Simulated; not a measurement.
**Quasiparticle gap of MgI2 (layers cut from the bulk crystal)**

Wanted: the fundamental gap of MgI2 (layers cut from the bulk crystal) with a many-body correction, and what it costs.

Method: PBE, then G0W0 on it, plane waves, PAW.

## (1) The structure

The cell holds 3 atoms: 2 I and 1 Mg. Its edges and angles: a = 4.140 Å, b = 4.140 Å, c = 34.100 Å, α = 90.0°, β = 90.0°, γ = 120.0°. It derives from MgI2. Vacuum lies along c.

The start is a generated structure, not a measured one. At the settings of the band run the largest force is still 0.09 eV/Å. Spin-orbit coupling is left out unless a step names it. The Coulomb interaction is cut off across the vacuum.

## (2) Relaxing the structure

Gaps follow bond lengths, so the structure is brought to rest first.

This step: DFT, PBE-D3(BJ), plane waves, PAW; PAW set soft_1.

File input.yaml:

```yaml
crystal:
  lattice:
    - [4.14, 0.0, 0.0]
    - [-2.07, 3.5853451717, 0.0]
    - [0.0, 0.0, 34.1]
  atoms:
    - { symbol: I, position: [0.66666667, 0.33333333, 0.4495601141] }
    - { symbol: Mg, position: [0.0, 0.0, 0.5] }
    - { symbol: I, position: [0.33333333, 0.66666667, 0.5504398859] }
  periodic: [true, true, false]
kpoints:
  mp_grid: { grid: [6, 6, 1] }
hamiltonian:
  xc: pbe
  dispersion: d3bj
  pseudopotentials: { kind: paw, paw: { folder: soft_1 } }
scf:
  occupations: { method: fermi_dirac, width: 0.02 }
relax:
  f_tol: 0.01
  max_steps: 100
  cell: {}
```

Started as:

```sh
> dft run input.yaml --threads 3 --pin off --max-ram 92160MiB --backend cuda --events-out ev --progress --plain --runs-dir out --devices 1 --max-vram 13GiB
```

Numbers of over 12 decimals in the logs are rounded to 6 here.

What it wrote:

```text
GPUs: using 1 of 1 available (devices: 1).
Engine: dft, x86_64-unknown-linux-gnu
Pseudopotentials: kind: paw
Pseudopotential: I, paw, valence charge 17, recommended cutoff 420 eV (normal), soft_1/I.paw
Pseudopotential: Mg, paw, valence charge 10, recommended cutoff 420 eV (normal), soft_1/Mg.paw
Functional definition: PBE
  parameter kappa = 0.804
  parameter beta = 0.066725
  exchange = pbe_x(kappa = kappa, mu = beta*pi^2/3)
  correlation = pbe_c(beta = beta)
device memory: the entry about to start is reckoned to put 3.7 GiB on a device that reports 41.6 GiB free (of which the cap on the GPU budget leaves the run 13.0 GiB)
GPU FFT provider: cuFFT
GPU libraries: cuBLAS 13.8.2, cuFFT 12.4.0, cuSOLVER 12.3.4
Crystal: 3 atoms, lattice volume = 506.158 Å³
Basis set: ecut = 420 eV, 9773 PW (Γ), exchange–correlation on 60×60×480 points (8 copies of the dense FFT grid, shifted against one another)
Bands: 27, of which v1, the nominal top of the filled ones, is band 22 counted from 1 (21 counted from 0)
Symmetry: 12 space group operations
Space group: P-3m1 (ITA 164), of the structure as read, at distance tolerance 8.0e-5 Å
k-points: 7 of 36
Non-local potential: I, projectors of the file, l = 0: 2, l = 1: 2, l = 2: 2, l = 3: 1
Non-local potential: Mg, projectors of the file, l = 0: 3, l = 1: 2, l = 2: 1
PAW form: soft (Blöchl's): semilocal exchange-correlation on the pseudo side does not see the compensation charge
PAW one-centre angular grid: I, 590 points (default); XC on 64 Gauss nodes
PAW one-centre angular grid: Mg, 110 points (default); XC on 64 Gauss nodes
Initial density: superposition of atomic densities (neutral atoms: chi_scale 0, normalization atom)
Initial wavefunctions: pseudopotential atomic-orbital guess
GPU buffer pool allocated for 216000 grid points (all kernels)
GPU transforms: local potential and band sums: pruned to the plane-wave sphere, on 27×27×225
Functional: x = pbe(κ = 0.804, μ = 0.219515), c = pbe(β = 0.066725)
iter 1 solved again at ethr=1.38e-3 eV; its pass at ethr=3.10e-3 eV (dr2=6.08e-1 eV) is discarded
SCF iter   1: F=—  HF=-16953.852068 eV  |F-HF|=—  |Δ(HF+E_count)|=         —  Δρ=7.53e-3  dr2=5.85e-1  ethr=1.38e-3  ⟨swp⟩=1.7  Hψ=1889  notcnv=0
preconditioner: auto → Resta (q_TF=auto, 1.816 Å⁻¹)  ε∞=1.4  [insulator: Δε(μ)=3.932 eV  Ē_g=10.178 eV  σ=0.020 eV  W_gap=1.00  n_scr=48 (ndim 8)  ℏωp=6.6 eV  f_vac=0.778  D(μ)=0.00/eV (n_scr^D=0)  ε∞_Penn≈1.4  vacuum switching on, ρ_ref=7.5e-3 e/Å³]
SCF iter   2: F=—  HF=-16953.713589 eV  |F-HF|=—  |Δ(HF+E_count)|=   1.38e-1  Δρ=3.55e-3  dr2=8.03e-2  ethr=1.33e-3  ⟨swp⟩=4.0  Hψ=331  notcnv=0  defer=1
SCF iter   3: F=—  HF=-16953.711204 eV  |F-HF|=—  |Δ(HF+E_count)|=   2.39e-3  Δρ=1.53e-3  dr2=2.69e-2  ethr=1.83e-4  ⟨swp⟩=5.1  Hψ=482  notcnv=0  defer=1
SCF iter   4: F=—  HF=-16953.707503 eV  |F-HF|=—  |Δ(HF+E_count)|=   3.70e-3  Δρ=5.37e-4  dr2=1.44e-3  ethr=6.12e-5  ⟨swp⟩=5.1  Hψ=455  notcnv=0  defer=2
SCF iter   5: F=—  HF=-16953.707690 eV  |F-HF|=—  |Δ(HF+E_count)|=   1.87e-4  Δρ=1.21e-4  dr2=3.83e-5  ethr=3.28e-6  ⟨swp⟩=2.7  Hψ=309  notcnv=0  defer=4
SCF iter   6: F=—  HF=-16953.707911 eV  |F-HF|=—  |Δ(HF+E_count)|=   2.21e-4  Δρ=1.61e-5  dr2=3.75e-6  ethr=8.70e-8  ⟨swp⟩=3.1  Hψ=312  notcnv=0  defer=4
SCF iter   7: F=-16953.707911 eV  HF=-16953.707911 eV  |F-HF|=2.45e-8  |Δ(HF+E_count)|=   3.51e-7  Δρ=2.38e-6  dr2=2.88e-8  ethr=2.27e-10  ⟨swp⟩=5.7  Hψ=1058  notcnv=0
SCF 1 converged in 7 iterations: F = -16953.707911 eV  dr2 = 2.88e-8
  greatest PAW one-centre occupation: 1.000 electrons in one spin orbital (limit 2), on the Mg atom at site 1 (counted from 0), in its partial waves of l = 0
relax step   1: F+E_penalty+E_count = -16953.70791059 eV  Δ(F+E_penalty+E_count) = +0.000e0 eV  max|allowed force component| = 2.016e-1 eV/Å  Δτ_max = 0.0000 Å  P = -0.371 N/m  Ω = 506.158 Å³  fix = [c, alpha, beta]  reactions: c -0.000 N/m  (7 SCF iters, dr2 threshold 1.00e-7 eV, accepted)
[...]
relax step   2: F+E_penalty+E_count = -16953.71204826 eV  Δ(F+E_penalty+E_count) = -4.138e-3 eV  max|allowed force component| = 1.408e-1 eV/Å  Δτ_max = 0.0710 Å  P = +0.067 N/m  Ω = 508.172 Å³  energy of the carried Pulay correction = -2.546e-5 eV  fix = [c, alpha, beta]  reactions: c +0.000 N/m  (6 SCF iters, dr2 threshold 3.00e-7 eV, accepted)
[...]
relax step   3: F+E_penalty+E_count = -16953.71626623 eV  Δ(F+E_penalty+E_count) = -4.218e-3 eV  max|allowed force component| = 6.251e-3 eV/Å  Δτ_max = 0.0311 Å  P = -0.086 N/m  Ω = 506.245 Å³  energy of the carried Pulay correction = -1.112e-6 eV  fix = [c, alpha, beta]  reactions: c -0.000 N/m  (5 SCF iters, dr2 threshold 3.00e-7 eV, accepted)
[...]
relax step   4: F+E_penalty+E_count = -16953.71636710 eV  Δ(F+E_penalty+E_count) = -1.009e-4 eV  max|allowed force component| = 3.110e-3 eV/Å  Δτ_max = 0.0004 Å  P = -0.051 N/m  Ω = 505.485 Å³  energy of the carried Pulay correction = +8.520e-6 eV  fix = [c, alpha, beta]  reactions: c -0.000 N/m  (4 SCF iters, dr2 threshold 1.02e-8 eV, accepted)
[...]
relax step   5: F+E_penalty+E_count = -16953.71642863 eV  Δ(F+E_penalty+E_count) = -6.152e-5 eV  max|allowed force component| = 8.491e-5 eV/Å  Δτ_max = 0.0007 Å  P = -0.006 N/m  Ω = 504.503 Å³  energy of the carried Pulay correction = +2.098e-5 eV  fix = [c, alpha, beta]  reactions: c -0.000 N/m  (5 SCF iters, dr2 threshold 3.56e-9 eV, accepted)
[...]
relax step   6: F+E_penalty+E_count = -16953.71641239 eV  Δ(F+E_penalty+E_count) = +1.624e-5 eV  max|allowed force component| = 8.804e-5 eV/Å  Δτ_max = 0.0000 Å  P = -0.006 N/m  Ω = 504.503 Å³  fix = [c, alpha, beta]  reactions: c -0.000 N/m  stress off target by 6.09e-3 N/m on what of the cell is left free  SCF on the basis re-selected at this cell (its energy is not comparable with the rows above)  (5 SCF iters)
basis re-selected at this cell: Δ(F+E_penalty+E_count) = +1.624e-5 eV, ΔP = +0.000 N/m vs the last step (what re-selecting the basis moved, of the pressure what is left beyond the Pulay correction that the steps carried, after the strain that the cell walked since its last selection, with what the two solves' SCF thresholds leave and, on support functions, any second-order correction that the steps lacked; it is no m [...]
SCF converged after 5 iterations
Free energy (F): -16953.716412 eV
Harris-Foulkes:  -16953.716412 eV  (|F-HF|=1.46e-11)
Internal energy: -16953.716412 eV  (E = F + TS)
E sigma→0 (E₀):  -16953.716412 eV
Fermi energy:    -4.528842 eV
--- Per-component energies (eV) ---
  E_band       = -1615.873812
  E_kinetic    = 389.189294
  E_local      = -85593.001622  (includes V_loc(G=0)·N_el)
  E_nonlocal   = 426.902087
  E_hartree    = 42061.197140
  E_xc         = -242.531372
  E_vxc        = -256.553703  (∫ρ·V_xc dr)
  E_paw        = -9870.598573  (= ΣΔE_a)
  E_vpaw       = -704.798914  (= ΣTr[D̂ρ^β])
  E_aug_tail   = -0.005134  (compensation charges beyond the density's cutoff)
  E_ewald      = 35875.836259
  E_disp       = -0.704491  (pairwise vdW)
  E_smearing   = -0.000000  (= −TS)
  E_closure    = -0.000000  (closes the sum)
  Σ components = -16953.716412   (vs F -16953.716412, Δ=0.00e0)
--- Forces (eV/Å), atoms counted from 1 ---
  atom   1  I      0.00000000    -0.00000000    -0.00008804
  atom   2  Mg     0.00000000     0.00000000     0.00000000
  atom   3  I      0.00000000     0.00000000     0.00008804
  max |Σ_I F_I| component: 2.71e-20 eV/Å
--- 2D stress c σ (N/m, compression-positive) ---
       -0.006091       0.000000      -0.000000
        0.000000      -0.006091      -0.000000
       -0.000000      -0.000000      -0.000000
  P = ½ c Tr σ = -0.0061 N/m
--- Band table (eV; the first three rows and the last of 7) ---
  k-point 0: bands = [... 18 lower, -6.6170, -6.6170, -6.3451, -6.3451, -2.2596, -1.3988 (-1.3988°), -0.3945 (-0.3962°), -0.3206, ... 1 higher]
  k-point 1: bands = [... 18 lower, -7.1519, -6.9378, -6.9119, -6.4374, -1.6069 (-1.6069°), -0.8622 (-0.8622°), -0.2744 (-0.2748°), -0.1594, ... 1 higher]
  k-point 2: bands = [... 18 lower, -7.9055, -7.3405, -6.9739, -6.6908, -2.2523, -0.8735, -0.3705 (-0.3705°), 0.5234, ... 1 higher]
  k-point 6: bands = [... 18 lower, -8.8179, -8.3295, -7.1620, -7.1620, -1.9238, 0.0584, 0.0584, 1.6950, ... 1 higher]
  ° read free of the cell's end (the report's vacuum.weakly_bound_levels)
--- Relaxed structure (5 steps of the walk, 5 accepted, 1 SCFs on fresh bases) ---
  F+E_penalty+E_count = -16953.71641239 eV   max|allowed force component| = 8.804e-5 eV/Å   (the final SCF, on the basis selected at the relaxed cell)
  cell:  # Å, volume = 504.5033 Å³
    - [4.133229, 0.0, 0]
    - [-2.066615, 3.579482, 0]
    - [0, 0, 34.1]
  atoms:
    - { symbol: I, position: [0.666667, 0.333333, 0.450696] }
    - { symbol: Mg, position: [0, 0, 0.5] }
    - { symbol: I, position: [0.333333, 0.666667, 0.549304] }
```

Run time: 20 s. Hardware: 1 × NVIDIA H100 80GB HBM3 (shared by 6 runs) with 3 threads of AMD EPYC 7R13 (Zen 3), shared host; peak memory 1 GiB; 35 s of CPU time.

Step by step:

| step | energy less that of the first step (eV) | largest force component (eV/Å) | volume (Å³) |
| --- | --- | --- | --- |
| 1 | 0.0000 | 0.2016 | 506.16 |
| 2 | -0.0041 | 0.1408 | 508.17 |
| 3 | -0.0084 | 0.0063 | 506.25 |
| 4 | -0.0085 | 0.0031 | 505.49 |
| 5 | -0.0085 | 0.0001 | 504.50 |
| 6* | -0.0085 | 0.0001 | 504.50 |

Relaxation steps marked * repeat the geometry before them on a plane-wave basis chosen anew for their cell, so energy and pressure can jump there.

The run keeps the 12 symmetry operations that it works with, so distortions that break them were not tested.

| cell as run | before | after | change |
| --- | --- | --- | --- |
| a (Å) | 4.140 | 4.133 | -0.2 % |
| b (Å) | 4.140 | 4.133 | -0.2 % |

The atoms that moved most (Å, along periodic axes as changes of fractional coordinates times the final cell, across vacuum about the mean position):

| atom | dx | dy | dz | length |
| --- | --- | --- | --- | --- |
| I1 | 0.000 | 0.000 | 0.039 | 0.039 |
| I3 | 0.000 | 0.000 | -0.039 | 0.039 |

The relaxed structure:

```cif
data_structure
_symmetry_space_group_name_H-M 'P 1'
_symmetry_Int_Tables_number 1
_cell_length_a 4.1332
_cell_length_b 4.1332
_cell_length_c 34.1000
_cell_angle_alpha 90.000
_cell_angle_beta 90.000
_cell_angle_gamma 120.000
_cell_volume 504.50
loop_
_atom_site_label
_atom_site_type_symbol
_atom_site_fract_x
_atom_site_fract_y
_atom_site_fract_z
_atom_site_occupancy
I1 I 0.66667 0.33333 0.45070 1
Mg2 Mg 0.00000 0.00000 0.50000 1
I3 I 0.33333 0.66667 0.54930 1
```

## (3) The PBE band structure

Levels along a band path, at the cheap level, show where the edges lie and whether the meshes to come will hold them.

This step: DFT, PBE, plane waves, PAW; PAW set soft_1.

The cell differs from the one that the last finished run ended in (c 34.100 → 29.900 Å).

File input.yaml:

```yaml
crystal:
  lattice:
    - [4.1332292702, 0.0, 0.0]
    - [-2.0666146351, 3.5794815476, 0.0]
    - [0.0, 0.0, 29.9]
  atoms:
    - { symbol: I, position: [0.6666666667, 0.3333333333, 0.4437708976] }
    - { symbol: Mg, position: [0.0, 0.0, 0.5] }
    - { symbol: I, position: [0.3333333333, 0.6666666667, 0.5562291024] }
  periodic: [true, true, false]
kpoints:
  mp_grid: { grid: [6, 6, 1] }
  band_path:
    path:
      - [0, 0, 0]
      - [0.5, 0, 0]
      - [0.3333333333333, 0.3333333333333, 0]
      - [0, 0, 0]
    npoints: 10
hamiltonian:
  xc: pbe
  pseudopotentials: { kind: paw, paw: { folder: soft_1 } }
scf:
  occupations: { method: fermi_dirac, width: 0.02 }
  n_extra_bands: 5
output:
  eigenvalues: true
  forces: true
  stress: true
  write_density: true
  write_potential: true
  elf: true
  volumetric_format: npy
```

What it wrote:

```text
[...]
GPUs: using 1 of 1 available (devices: 1).
[...]
GPU FFT provider: cuFFT
GPU libraries: cuBLAS 13.8.2, cuFFT 12.4.0, cuSOLVER 12.3.4
Crystal: 3 atoms, lattice volume = 442.365 Å³
Basis set: ecut = 420 eV, 8547 PW (Γ), exchange–correlation on 60×60×400 points (8 copies of the dense FFT grid, shifted against one another)
Bands: 27, of which v1, the nominal top of the filled ones, is band 22 counted from 1 (21 counted from 0)
Symmetry: 12 space group operations
[...]
k-points: 7 of 36
[...]
GPU buffer pool allocated for 180000 grid points (all kernels)
[...]
SCF iter   7: F=-16953.011920 eV  HF=-16953.011920 eV  |F-HF|=3.15e-8  |Δ(HF+E_count)|=   2.07e-7  Δρ=2.65e-6  dr2=2.94e-8  ethr=2.27e-10  ⟨swp⟩=19.4  Hψ=2263  notcnv=0
SCF 1 converged in 7 iterations: F = -16953.011920 eV  dr2 = 2.94e-8
  Residual-converged pass: ⟨swp⟩=1.1  Hψ=218  notcnv=0  max |occ|·‖R‖ = 7.0e-9 eV (tolerance 1.0e-8 eV)  dr2=2.94e-8  dr2_onsite=6.22e-9  max |Δocc| = 0.0e0
[...]
NSCF: frozen V_eff on 31 k-points
SCF converged after 7 iterations
Free energy (F): -16953.011920 eV
[...]
Internal energy: -16953.011920 eV  (E = F + TS)
E sigma→0 (E₀):  -16953.011920 eV
Fermi energy:    -4.528779 eV
[...]
--- Forces (eV/Å), atoms counted from 1 ---
  atom   1  I      0.00000000    -0.00000000    -0.08538936
  atom   2  Mg     0.00000000     0.00000000     0.00000000
  atom   3  I      0.00000000     0.00000000     0.08538936
  max |Σ_I F_I| component: 9.25e-18 eV/Å
--- 2D stress c σ (N/m, compression-positive) ---
        0.832502       0.000000       0.000000
        0.000000       0.832502       0.000000
        0.000000       0.000000       0.000000
  P = ½ c Tr σ = 0.8325 N/m
--- Band table (eV; the first three rows and the last of 7) ---
  k-point 0: bands = [... 18 lower, -6.6169, -6.6169, -6.3450, -6.3450, -2.2596, -1.3988 (-1.3988°), -0.3890 (-0.3957°), -0.3141, ... 1 higher]
  k-point 1: bands = [... 18 lower, -7.1518, -6.9377, -6.9118, -6.4373, -1.6068 (-1.6068°), -0.8621 (-0.8622°), -0.2725 (-0.2746°), -0.1582, ... 1 higher]
  k-point 2: bands = [... 18 lower, -7.9055, -7.3404, -6.9738, -6.6907, -2.2523, -0.8735, -0.3704 (-0.3704°), 0.5238, ... 1 higher]
  k-point 6: bands = [... 18 lower, -8.8179, -8.3294, -7.1619, -7.1619, -1.9237, 0.0585, 0.0585, 1.6951, ... 1 higher]
  ° read free of the cell's end (the report's vacuum.weakly_bound_levels)
```

It took 7 s on 1 × NVIDIA H100 80GB HBM3 (shared by 6 runs) with 3 threads; peak memory 1.1 GiB; 11 s of CPU time.

Numbers from this step:

```yaml
filled_bands: 22
gap: 3.640 eV
valence_top_at: Γ
conduction_bottom_at: M
least_direct_gap: 4.085 eV
cell_height: 29.9 Å
thickness_between_outer_atoms: 3.363 Å
ionisation_potential_top_face: 6.345 eV
electron_affinity_top_face: 2.705 eV
```

The gap is indirect, with the least direct gap 0.45 eV higher.

Electronic bands along the path, in eV, zero at the top of the highest nominally filled band:

| point | band 19 | band 20 | band 21 | band 22 | band 23 | band 24 | band 25 | band 26 |
| --- | --- | --- | --- | --- | --- | --- | --- | --- |
| Γ | -0.27 | -0.27 | 0.00 | 0.00 | 4.09 | 4.95 | 5.96 | 6.03 |
| halfway | -1.32 | -0.80 | -0.60 | -0.22 | 4.54 | 5.51 | 6.08 | 6.68 |
| M | -1.43 | -1.17 | -0.76 | -0.47 | 3.64 | 5.46 | 5.62 | 6.53 |
| halfway | -1.85 | -1.52 | -0.85 | -0.70 | 4.19 | 6.21 | 6.24 | 6.75 |
| K | -2.47 | -1.98 | -0.82 | -0.82 | 4.42 | 6.40 | 6.40 | 8.04 |
| halfway | -1.69 | -0.82 | -0.76 | -0.46 | 4.83 | 5.96 | 6.11 | 6.78 |
| Γ | -0.27 | -0.27 | 0.00 | 0.00 | 4.09 | 4.95 | 5.96 | 6.03 |

ELF in the ca plane at fractional y = 0.000, with atoms of Mg within 0.2 Å of it. It is the smooth field of the valence electrons, not physical close to the nuclei.

Ten even steps from '0' (0.00) to '9' (0.75), each cell a mean:
```
00000000000000000000110333301100000000000000
00000000000000000112331122113321100000000000
00000000000000012456776200267765421000000000
00000000000000125789998522589998752100000000
00000000000000147999999522589999974200000000
00000000000000247999999522589999974200000000
00000000000000136899998522589999863100000000
00000000000000013578897411478887531000000000
00000000000000001234553111135543210000000000
00000000000000000001120244202110000000000000
00000000000000000000000322400000000000000000
```
Columns run along c (16.0 Å, from fractional 0.20 to 0.74 of the cell), rows up along a (4.1 Å). Atoms in or near the plane, at fractional coordinates: Mg at (0.50, 0.00).

Electrostatic potential energy in the ca plane at fractional y = 0.000, with atoms of Mg within 0.2 Å of it. With pseudopotentials it is smooth inside the atoms' cores, unlike the true potential.

Values in eV, 6 rows by 16 columns, each cell a mean:
```
  0   0   0   0   0   0  -1  -3 -16 -18  -5  -1   0   0   0   0
  0   0   0   0   0   0  -1  -4  -7  -8  -4  -2   0   0   0   0
  0   0   0   0   0   0  -3  -7  -3  -3  -7  -4   0   0   0   0
  0   0   0   0   0   0  -3  -6  -4  -3  -6  -4   0   0   0   0
  0   0   0   0   0   0  -1  -3  -9 -11  -4  -1   0   0   0   0
  0   0   0   0   0   0  -1  -3 -17 -19  -5  -1   0   0   0   0
```
Columns run along c (16.0 Å, from fractional 0.20 to 0.74 of the cell; values clipped at the 3rd and 97th percentile), rows up along a (4.1 Å). Atoms in or near the plane, at fractional coordinates: Mg at (0.50, 0.00).

[end of part 1 of 2]

[Paths, hosts, dates, memory and timing lines, banners, echoed tables and standing remarks are left out of the program output.]

[Logs are printed without paths, hosts, clocks, repeated set-up lines and the standing remarks that a program may print on its own settings, such as how far it seeks lower states.]

[Runs of the session that timed out or met a known fault of the program may be left out.]

[Cells called generated may have been cut or substituted from an entry of the Crystallography Open Database or the Materials Project.]

[Hosts, paths, dates, database ids (printed as entryN), source tags and the programs' standing remarks are cut or masked in the printed files.]
